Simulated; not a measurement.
# Magnetic state of CeCuSn from several starts, part 2 of 3

A self-consistent run ends on one state, which hangs on the start. Several orders of CeCuSn are therefore started and their energies compared.

Plane-wave spin-polarised DFT; first run at PBE with U = 6 eV on Ce f; each input names its own settings.

So far, largest site moment (μB): step 2 (run 1 (ferro ++)) 0.991.

In doubt: a part-filled 4f shell, where there is one, can sit in one of many states, so energies may not be the lowest and differences between runs may mislead.

### 3. Order 2, typed as antiferro +−

Level of this step: PBE with U = 6 eV on Ce f; plane-wave spin-polarised DFT, collinear, default PAW files, self-consistent single point.

Now an order with opposed moments, at the same cutoff and smearing.

To compare like with like, the orbital state of the lowest run so far is carried over.

File input.yaml:

```yaml
crystal:
  lattice:
    - [4.5826714591, 0.0, 0.0]
    - [-2.2913357295, 3.9687099008, 0.0]
    - [0.0, 0.0, 7.68721948]
  atoms:
    - { symbol: Ce, position: [0.0, 0.0, 0.98769657], spin: 1.0 }
    - { symbol: Ce, position: [0.0, 0.0, 0.48769657], spin: -1.0 }
    - { symbol: Cu, position: [0.33333333, 0.66666667, 0.29465035] }
    - { symbol: Cu, position: [0.66666667, 0.33333333, 0.79465035] }
    - { symbol: Sn, position: [0.66666667, 0.33333333, 0.22529772] }
    - { symbol: Sn, position: [0.33333333, 0.66666667, 0.72529772] }
magnetization:
  spin_polarized: true
kpoints:
  mp_grid: { grid: [12, 12, 6] }
hamiltonian:
  xc: pbe
  hubbard:
    occupation_matrices:
      a0_more:
        matrix:
          - [0.5625, 0.0, 0.0, 0.0, 0.0, 0.0, 0.4896]
          - [0.0, 0.0047, 0.0, 0.0, 0.0006, 0.0, 0.0]
          - [0.0, 0.0, 0.0047, 0.0006, 0.0, 0.0, 0.0]
          - [0.0, 0.0, 0.0006, 0.0068, 0.0, 0.0, 0.0]
          - [0.0, 0.0006, 0.0, 0.0, 0.0068, 0.0, 0.0]
          - [0.0, 0.0, 0.0, 0.0, 0.0, 0.0039, 0.0]
          - [0.4896, 0.0, 0.0, 0.0, 0.0, 0.0, 0.4314]
      a0_less:
        matrix:
          - [0.002, 0.0, 0.0, 0.0, 0.0, 0.0, 0.0001]
          - [0.0, 0.0044, 0.0, 0.0, 0.0004, 0.0, 0.0]
          - [0.0, 0.0, 0.0044, 0.0004, 0.0, 0.0, 0.0]
          - [0.0, 0.0, 0.0004, 0.0062, 0.0, 0.0, 0.0]
          - [0.0, 0.0004, 0.0, 0.0, 0.0062, 0.0, 0.0]
          - [0.0, 0.0, 0.0, 0.0, 0.0, 0.0038, 0.0]
          - [0.0001, 0.0, 0.0, 0.0, 0.0, 0.0, 0.0035]
      a1_more:
        matrix:
          - [0.5625, 0.0, 0.0, 0.0, 0.0, 0.0, -0.4896]
          - [0.0, 0.0047, 0.0, 0.0, -0.0006, 0.0, 0.0]
          - [0.0, 0.0, 0.0047, -0.0006, 0.0, 0.0, 0.0]
          - [0.0, 0.0, -0.0006, 0.0068, 0.0, 0.0, 0.0]
          - [0.0, -0.0006, 0.0, 0.0, 0.0068, 0.0, 0.0]
          - [0.0, 0.0, 0.0, 0.0, 0.0, 0.0039, 0.0]
          - [-0.4896, 0.0, 0.0, 0.0, 0.0, 0.0, 0.4314]
      a1_less:
        matrix:
          - [0.002, 0.0, 0.0, 0.0, 0.0, 0.0, -0.0001]
          - [0.0, 0.0044, 0.0, 0.0, -0.0004, 0.0, 0.0]
          - [0.0, 0.0, 0.0044, -0.0004, 0.0, 0.0, 0.0]
          - [0.0, 0.0, -0.0004, 0.0062, 0.0, 0.0, 0.0]
          - [0.0, -0.0004, 0.0, 0.0, 0.0062, 0.0, 0.0]
          - [0.0, 0.0, 0.0, 0.0, 0.0, 0.0038, 0.0]
          - [-0.0001, 0.0, 0.0, 0.0, 0.0, 0.0, 0.0035]
    sites:
      - { site: 0, l: f, u_eff: 6.0, starting_ns: [{ spin: up, occupation_matrix: a0_more }, { spin: down, occupation_matrix: a0_less }] }
      - { site: 1, l: f, u_eff: 6.0, starting_ns: [{ spin: up, occupation_matrix: a1_less }, { spin: down, occupation_matrix: a1_more }] }
scf:
  occupations: { method: fermi_dirac, width: 0.05 }
  lower_state_search: "off"
checkpoint:
  write: ground.run
  compress: false
  write_wavefunctions: false
  write_every: 100000
output:
  write_density: true
  write_potential: true
  elf: true
  volumetric_format: npy
```

Run with:

```console
> dft run input.yaml --threads 4 --pin off --max-ram 8192MiB --backend cpu --events-out ev --progress --plain --runs-dir out
```

Numbers of over 12 decimals in the logs are rounded to 6 here.

What it wrote:

```text
[...]
band count auto-derived: 64, from the close of a first SCF at 56 (N_el = 90.0; filled up to band 45; 56 by the electrons, moments and atoms)
[...]
Crystal: 6 atoms, lattice volume = 139.810 Å³
Basis set: ecut = 420 eV, 2719 PW (Γ)
Bands: 56, of which v1, the nominal top of the filled ones, is band 45 counted from 1 (44 counted from 0)
Symmetry: 6 space group operations
[...]
k-points: 100 of 864 (time reversal used)
[...]
Starting moments: Σ|m| = 2 μB on 2 of 6 sites
Starting magnetic order: altermagnet, g-wave, bulk spin-momentum locking; spin-degenerate planes through Γ normal to [0 0 1], [1 -1 0], [1 2 0], [2 1 0] of the run's lattice
[...]
SCF iter   1: F=—  HF=-38460.622416 eV  |F-HF|=—  |Δ(HF+E_count)|=         —  Δρ=1.70e-1 (↑1.70e-1 ↓1.70e-1)  dr2=1.19e2  dr2_m=9.67e-1  M=0.000 μB ∫|m|=2.010 μB  β_m=1.00  ethr=3.10e-3  ⟨swp⟩=9.3  Hψ=57590  notcnv=0  defer=100
[...]
SCF iter   6: F=—  HF=-38451.766106 eV  |F-HF|=—  |Δ(HF+E_count)|=   4.86e-2  Δρ=3.38e-3 (↑3.38e-3 ↓3.37e-3)  dr2=5.52e-2  dr2_m=2.56e-4  M=0.000 μB ∫|m|=2.163 μB  β_m=0.30  ethr=7.99e-4  ⟨swp⟩=5.8  Hψ=25230  notcnv=0  defer=869
[...]
spin-set hold released at iteration 6 (site moments contracting): the magnetisation degrees of freedom join the quasi-Newton model from the next iteration; the mixer history was flushed
SCF iter   7: F=—  HF=-38451.776039 eV  |F-HF|=—  |Δ(HF+E_count)|=   9.93e-3  Δρ=1.62e-3 (↑1.62e-3 ↓1.62e-3)  dr2=1.65e-2  dr2_m=1.04e-4  M=0.000 μB ∫|m|=2.165 μB  β_m=0.50  ethr=6.14e-5  ⟨swp⟩=3.8  Hψ=16920  notcnv=0  defer=856
[...]
SCF iter  19: F=-38451.786950 eV  HF=-38451.786950 eV  |F-HF|=2.68e-8  |Δ(HF+E_count)|=   9.75e-9  Δρ=2.26e-6 (↑2.26e-6 ↓2.25e-6)  dr2=2.05e-8  dr2_m=1.20e-11  M=0.000 μB ∫|m|=2.167 μB  ethr=1.11e-10  ⟨swp⟩=5.7  Hψ=36133  notcnv=0
SCF 1, on 56 bands, converged in 19 iterations: F = -38451.786950 eV; the run's SCF on all bands comes behind
[...]
The result of the SCF on 56 bands, without forces or a stress, told ahead of the SCF on all bands, whose result is the run's:
SCF converged after 19 iterations
Magnetization: 0.0000 μB (45.0000 up, 45.0000 down)
Absolute magnetization: 2.1355 μB (∫|ρ↑−ρ↓|, with the PAW one-centre terms)
[...]
Per-site moments (μB) at R_I (Å): [(0.988237, 1.251345), (-0.988237, 1.251345), (-0.000861244, 1.113331), (0.000861305, 1.113331), (-0.000569222, 1.113331), (0.000569244, 1.113331)]
Free energy (F): -38451.786950 eV
[...]
Internal energy: -38451.778677 eV  (E = F + TS)
E sigma→0 (E₀):  -38451.782813 eV
Entropy (-TS):   -0.008273 eV (-1.379 meV/atom)
Fermi energy:    13.055019 eV
[...]
--- Specified on-site occupations, and those of the state reported ---
  electrons in the specified blocks: 2.1026 specified, 2.1029 found
  site 1 (l=f) ↓: largest change of an orbital's occupation 0.0032; electrons 1.0208 specified, 1.0216 found; spectral distance 0.0005
  site 0 (l=f) ↑: largest change of an orbital's occupation 0.0032; electrons 1.0208 specified, 1.0216 found; spectral distance 0.0005
[...]
--- Band table (eV; the first three rows and the last of 200) ---
  k-point 0 ↑: bands = [... 41 lower, 11.9470, 12.7974, 13.6753, 13.6753, 14.1066, 14.1066, 14.4625, 14.5503, ... 7 higher]
  k-point 1 ↑: bands = [... 41 lower, 12.0246, 12.7384, 13.6278, 13.6278, 13.7650, 13.7650, 14.3449, 14.6726, ... 7 higher]
  k-point 2 ↑: bands = [... 41 lower, 12.2468, 12.3346, 13.0667, 13.0667, 14.0169, 14.0169, 14.2850, 14.7388, ... 7 higher]
  k-point 99 ↓: bands = [... 41 lower, 11.1453, 11.1618, 12.1141, 12.1217, 13.6739, 13.7030, 15.2138, 15.4568, ... 7 higher]
Bands: 64, of which v1, the nominal top of the filled ones, is band 45 counted from 1 (44 counted from 0)
[...]
Starting moments: Σ|m| = 2 μB on 2 of 6 sites; this step starts from the density that it was given
iter 1 solved again at ethr=1.11e-7 eV; its pass at ethr=3.10e-3 eV (dr2=1.00e-4 eV) is discarded
SCF iter   1: F=—  HF=-38451.786950 eV  |F-HF|=—  |Δ(HF+E_count)|=         —  Δρ=2.25e-6 (↑2.18e-6 ↓2.25e-6)  dr2=2.01e-8  dr2_m=1.59e-11  M=0.000 μB ∫|m|=2.167 μB  β_m=0.30  ethr=1.11e-7  ⟨swp⟩=4.7  Hψ=96620  notcnv=0
eigensolver tolerance schedule: the retry pair's looser diagonalisation over-reported the residual by 4978.06 of it (diagonalisation noise at 0.22 of the residual, at the tolerance the schedule requests for it); recorded, not acted on — ethr = c·dr2/N_el stays at c = 1.0e-1
[...]
SCF iter   2: F=-38451.786950 eV  HF=-38451.786950 eV  |F-HF|=4.58e-9  |Δ(HF+E_count)|=   1.38e-7  Δρ=1.21e-6 (↑1.18e-6 ↓1.21e-6)  dr2=5.53e-9  dr2_m=1.09e-11  M=-0.000 μB ∫|m|=2.167 μB  ethr=2.23e-11  ⟨swp⟩=8.8  Hψ=60216  notcnv=0
SCF 2 converged in 2 iterations: F = -38451.786950 eV  dr2 = 5.53e-9
[...]
SCF converged after 21 iterations (19 of them on 56 bands)
Magnetization: -0.0000 μB (45.0000 up, 45.0000 down)
Absolute magnetization: 2.1355 μB (∫|ρ↑−ρ↓|, with the PAW one-centre terms)
[...]
Per-site moments (μB) at R_I (Å): [(0.988237, 1.251345), (-0.988237, 1.251345), (-0.000861332, 1.113331), (0.000861297, 1.113331), (-0.00056924, 1.113331), (0.000569226, 1.113331)]
Free energy (F): -38451.786950 eV
[...]
Internal energy: -38451.778677 eV  (E = F + TS)
E sigma→0 (E₀):  -38451.782813 eV
Entropy (-TS):   -0.008273 eV (-1.379 meV/atom)
Fermi energy:    13.055015 eV
[...]
--- Specified on-site occupations, and those of the state reported ---
  electrons in the specified blocks: 2.1026 specified, 2.1029 found
[...]
--- Band table (eV; the first three rows and the last of 200) ---
  k-point 0 ↑: bands = [... 41 lower, 11.9470, 12.7974, 13.6753, 13.6753, 14.1066, 14.1066, 14.4625, 14.5503, ... 15 higher]
  k-point 1 ↑: bands = [... 41 lower, 12.0246, 12.7384, 13.6278, 13.6278, 13.7650, 13.7650, 14.3449, 14.6726, ... 15 higher]
  k-point 2 ↑: bands = [... 41 lower, 12.2468, 12.3346, 13.0667, 13.0667, 14.0169, 14.0169, 14.2850, 14.7388, ... 15 higher]
  k-point 99 ↓: bands = [... 41 lower, 11.1453, 11.1618, 12.1141, 12.1217, 13.6739, 13.7030, 15.2138, 15.4568, ... 15 higher]
Occupation matrices written to <dir>
```

Wall time 2.5 min (4 threads of Arm Neoverse V2, shared host); peak memory 1.7 GiB.

Site moment by atom:

| atom | site moment (μB) |
| --- | --- |
| Ce1 | 0.988 |
| Ce2 | -0.988 |
| Cu3 | -0.001 |
| Cu4 | 0.001 |
| Sn5 | -0.001 |
| Sn6 | 0.001 |

The run ends antiferromagnetic, with moments up to 0.988 μB, 0.757 meV an atom above the first run in free energy.

Spin density in the ac plane at fractional y = 0.333, with atoms of Cu and Sn within 0.2 Å of it.

Ten even steps from '_' (-1.98 × 1e-2 e/Å³) to '@' (1.93 × 1e-2 e/Å³), each cell a mean:
```
++##@@%%++++++++++====++++++
++##@@%%**++++++++++++++++++
++**##**++++++++++++++++++++
++++++++++++++++++++++++++++
++++++++++++++++++++++++++++
++++++++++++++++++++++++++++
++======++++++++++++++++++++
==============++++++++++++==
====--======================
==--..::====================
==::__..====================
==--::--====================
============================
==++++++====================
====++==========++++++======
============++++++++++++++==
++======++++++++++==++++++++
++++++++++++++++++++++++++++
++++++++++++++==++++++==++++
++++++++++++++==========++++
++++==++++++++==========++++
++++==++++++++++======++++++
++++**++++++++++======++++++
```
Columns run along a (4.6 Å), rows up along c (7.7 Å). Atoms in or near the plane, at fractional coordinates: Cu at (0.67, 0.79), Sn at (0.67, 0.23).

Valence density in the ac plane at fractional y = 0.333, with atoms of Cu and Sn within 0.2 Å of it. It is the smooth field of the valence electrons, not physical close to the nuclei.

Ten steps, logarithmic in the rise over the least value, from '0' (0 e/Å³) to '9' (49 e/Å³), each cell a mean:
```
00000000000000
00000000111000
00000001343100
00000013687310
00000013798410
00000012687310
00000001233100
00000000010000
00000000000000
00000000000000
00000000000000
00000000000000
00000000000000
00000000000000
00000000111000
00000001233110
00000012565310
00000013676410
00000013565310
00000001333210
00000000111000
00000000000000
00000000000000
```
Columns run along a (4.6 Å), rows up along c (7.7 Å). Atoms in or near the plane, at fractional coordinates: Cu at (0.67, 0.79), Sn at (0.67, 0.23).

ELF in the ac plane at fractional y = 0.333, with atoms of Cu and Sn within 0.2 Å of it. It is the smooth field of the valence electrons, not physical close to the nuclei.

Ten even steps from '_' (0.00) to '@' (0.84), each cell a mean:
```
..::--::....::----------::..
....::......::::......::::::
::::::::::--::::::::::::::--
====----====::::==##++::::--
++++++++++==::::**@@##--::--
++++++++++==::::==**++::::==
++++++++++++--::::::::::::==
============--::::::::::--==
--::::::::--::::::::::::::::
....::::....................
..::::::..____..........____
..::::::..__....::::::....__
....::......::----==----::..
::........::==============--
--::::::--==++==------==++==
==------==++==----::::--==++
++==----==++==::______::--++
++==--==++++==::______..--++
++------==++==--______::--++
--::..::--====--::::::--====
..........--======--======--
............==++++++++++==::
....::::....--++++**++++--..
```
Columns run along a (4.6 Å), rows up along c (7.7 Å). Atoms in or near the plane, at fractional coordinates: Cu at (0.67, 0.79), Sn at (0.67, 0.23).

### 4. Order 3, typed as antiferro q=(0,1/2,1/2) +−+−

Wavevectors q are in fractions of the reciprocal vectors of the first cell as typed.

To compare like with like, the orbital state of the lowest run so far is carried over.

This order needs a doubled cell of 12 atoms.

Edit input.yaml of step 3 so:

```diff
@@ -3,11 +3,17 @@
     - [4.5826714591, 0.0, 0.0]
-    - [-2.2913357295, 3.9687099008, 0.0]
-    - [0.0, 0.0, 7.68721948]
+    - [-4.582671459, 7.9374198016, 0.0]
+    - [-2.2913357295, 3.9687099008, 7.68721948]
   atoms:
-    - { symbol: Ce, position: [0.0, 0.0, 0.98769657], spin: 1.0 }
-    - { symbol: Ce, position: [0.0, 0.0, 0.48769657], spin: -1.0 }
-    - { symbol: Cu, position: [0.33333333, 0.66666667, 0.29465035] }
-    - { symbol: Cu, position: [0.66666667, 0.33333333, 0.79465035] }
-    - { symbol: Sn, position: [0.66666667, 0.33333333, 0.22529772] }
-    - { symbol: Sn, position: [0.33333333, 0.66666667, 0.72529772] }
+    - { symbol: Ce, position: [0.0, 0.506151715, 0.98769657], spin: 1.0 }
+    - { symbol: Ce, position: [0.0, 0.006151715, 0.98769657], spin: -1.0 }
+    - { symbol: Ce, position: [0.0, 0.756151715, 0.48769657], spin: 1.0 }
+    - { symbol: Ce, position: [0.0, 0.256151715, 0.48769657], spin: -1.0 }
+    - { symbol: Cu, position: [0.33333333, 0.18600816, 0.29465035] }
+    - { symbol: Cu, position: [0.33333333, 0.68600816, 0.29465035] }
+    - { symbol: Cu, position: [0.66666667, 0.76934149, 0.79465035] }
+    - { symbol: Cu, position: [0.66666667, 0.26934149, 0.79465035] }
+    - { symbol: Sn, position: [0.66666667, 0.054017805, 0.22529772] }
+    - { symbol: Sn, position: [0.66666667, 0.554017805, 0.22529772] }
+    - { symbol: Sn, position: [0.33333333, 0.970684475, 0.72529772] }
+    - { symbol: Sn, position: [0.33333333, 0.470684475, 0.72529772] }
 magnetization:
@@ -15,3 +21,3 @@
 kpoints:
-  mp_grid: { grid: [12, 12, 6] }
+  mp_grid: { grid: [12, 6, 12] }
 hamiltonian:
@@ -58,3 +64,5 @@
       - { site: 0, l: f, u_eff: 6.0, starting_ns: [{ spin: up, occupation_matrix: a0_more }, { spin: down, occupation_matrix: a0_less }] }
-      - { site: 1, l: f, u_eff: 6.0, starting_ns: [{ spin: up, occupation_matrix: a1_less }, { spin: down, occupation_matrix: a1_more }] }
+      - { site: 1, l: f, u_eff: 6.0, starting_ns: [{ spin: up, occupation_matrix: a0_less }, { spin: down, occupation_matrix: a0_more }] }
+      - { site: 2, l: f, u_eff: 6.0, starting_ns: [{ spin: up, occupation_matrix: a1_more }, { spin: down, occupation_matrix: a1_less }] }
+      - { site: 3, l: f, u_eff: 6.0, starting_ns: [{ spin: up, occupation_matrix: a1_less }, { spin: down, occupation_matrix: a1_more }] }
 scf:
@@ -67,6 +75 @@
   write_every: 100000
-output:
-  write_density: true
-  write_potential: true
-  elf: true
-  volumetric_format: npy
```

What it wrote:

```text
Ce: projections on atomic orbitals take those of the free atom [Kr 4d10] 4f1 5s2 5p6 5d1 6s2, of charge +0.00 (hamiltonian.pseudopotentials.projection_atoms); the dataset's partial waves leave at most 1.4e-5 of an orbital's norm unspanned inside its sphere
Cu: projections on atomic orbitals take those of the free atom [Ne] 3s2 3p6 3d10 4s1, of charge +0.00 (hamiltonian.pseudopotentials.projection_atoms); the dataset's partial waves leave at most 2.0e-6 of an orbital's norm unspanned inside its sphere
[...]
with nothing else changed it takes a maximum of at least 8.30 GiB, with nothing to spare, and 9.13 GiB leaves up to a tenth: --max-ram 9.13GiB where that set the maximum, else more of the term that did, and with no share typed, where 9.13 GiB is over 0.88 of the host's memory or its container's limit, a share of 0.88 or more that holds the maximum too (--max-ram-frac F), where one does; The budget is ten elevenths of [...]
`preliminary scf` is the first of a solve's two SCFs, on fewer bands: with scf.n_extra_bands typed, at a count that the run does not raise, a solve makes one SCF (not on a resume, whose deck is fixed)
```

Elapsed: 0.66 s, on 4 threads; peak memory 0.29 GiB.

The program refused the input before any cycle.

The program's message: “Error: memory limit exceeded: the `scf loop` phase of `preliminary scf` needs 8.29 GiB against the run's memory maximum of 8.00 GiB; largest carriers: wavefunctions 4.38 GiB, hubbard atomic tables 2.8 …”

The program's reason: memory limit exceeded: the `scf loop` phase of `preliminary scf` needs 8.29 GiB against the run's memory maximum of 8.00 GiB.

### 5. Start 4: antiferro q=(0,0,1/2) +−+−

The density is converged from the given moments; the state reached depends on that start.

To compare like with like, the orbital state of the lowest run so far is carried over.

The cell is doubled to 12 atoms to hold this order.

input.yaml, the sections that differ from step 4:

```yaml
crystal:
  lattice:
    - [4.5826714591, 0.0, 0.0]
    - [-2.2913357295, 3.9687099008, 0.0]
    - [0.0, 0.0, 15.37443896]
  atoms:
    - { symbol: Ce, position: [0.0, 0.0, 0.493848285], spin: 1.0 }
    - { symbol: Ce, position: [0.0, 0.0, 0.993848285], spin: -1.0 }
    - { symbol: Ce, position: [0.0, 0.0, 0.243848285], spin: 1.0 }
    - { symbol: Ce, position: [0.0, 0.0, 0.743848285], spin: -1.0 }
    - { symbol: Cu, position: [0.33333333, 0.66666667, 0.147325175] }
    - { symbol: Cu, position: [0.33333333, 0.66666667, 0.647325175] }
    - { symbol: Cu, position: [0.66666667, 0.33333333, 0.397325175] }
    - { symbol: Cu, position: [0.66666667, 0.33333333, 0.897325175] }
    - { symbol: Sn, position: [0.66666667, 0.33333333, 0.11264886] }
    - { symbol: Sn, position: [0.66666667, 0.33333333, 0.61264886] }
    - { symbol: Sn, position: [0.33333333, 0.66666667, 0.36264886] }
    - { symbol: Sn, position: [0.33333333, 0.66666667, 0.86264886] }
kpoints:
  mp_grid: { grid: [12, 12, 3] }
# magnetization, hamiltonian, scf, checkpoint: as in step 4
```

What it wrote:

```text
[...]
Crystal: 12 atoms, lattice volume = 279.619 Å³
Basis set: ecut = 420 eV, 5457 PW (Γ)
Bands: 111, of which v1, the nominal top of the filled ones, is band 90 counted from 1 (89 counted from 0)
Symmetry: 6 space group operations
[...]
k-points: 50 of 432 (time reversal used)
[...]
Starting moments: Σ|m| = 4 μB on 4 of 12 sites
[...]
k-point 1 ↑: bands = [... 86 lower, 13.0646, 13.0646, 13.6306, 13.6306, 13.7615, 13.7615, 14.0180, 14.0180, ... 32 higher]
  k-point 2 ↑: bands = [... 86 lower, 12.5402, 12.7998, 13.0176, 13.1472, 13.9441, 14.2772, 14.2937, 14.3233, ... 32 higher]
  k-point 49 ↓: bands = [... 86 lower, 11.9583, 12.0595, 12.0672, 12.1892, 13.8591, 13.8595, 14.2778, 14.2778, ... 32 higher]
Occupation matrices written to <dir>
[key lines of the parts left out:]
SCF converged after 21 iterations (19 of them on 111 bands)
Magnetization: 0.0000 μB (90.0000 up, 90.0000 down)
Free energy (F): -76903.577982 eV
Fermi energy:    13.052070 eV
```

It took 3.2 min on 4 threads; peak memory 2.9 GiB; 13 min of CPU time.

The run ends antiferromagnetic, with moments up to 0.993 μB, 0.417 meV an atom above the first run in free energy.

(Continued in part 3 of 3.)

[Logs and program files are shortened in this print: banners, set-up blocks, solver, clock and traceback lines can be left out without a mark of their own.]

[Logs are printed without paths, hosts, clocks, repeated set-up lines and the standing remarks that a program may print on its own settings, such as how far it seeks lower states.]

[Hosts, paths, dates, database ids (printed as entryN), source tags and the programs' standing remarks are cut or masked in the printed files.]

[Where a cell is said to come from a database of computed structures, the database is the Materials Project.]
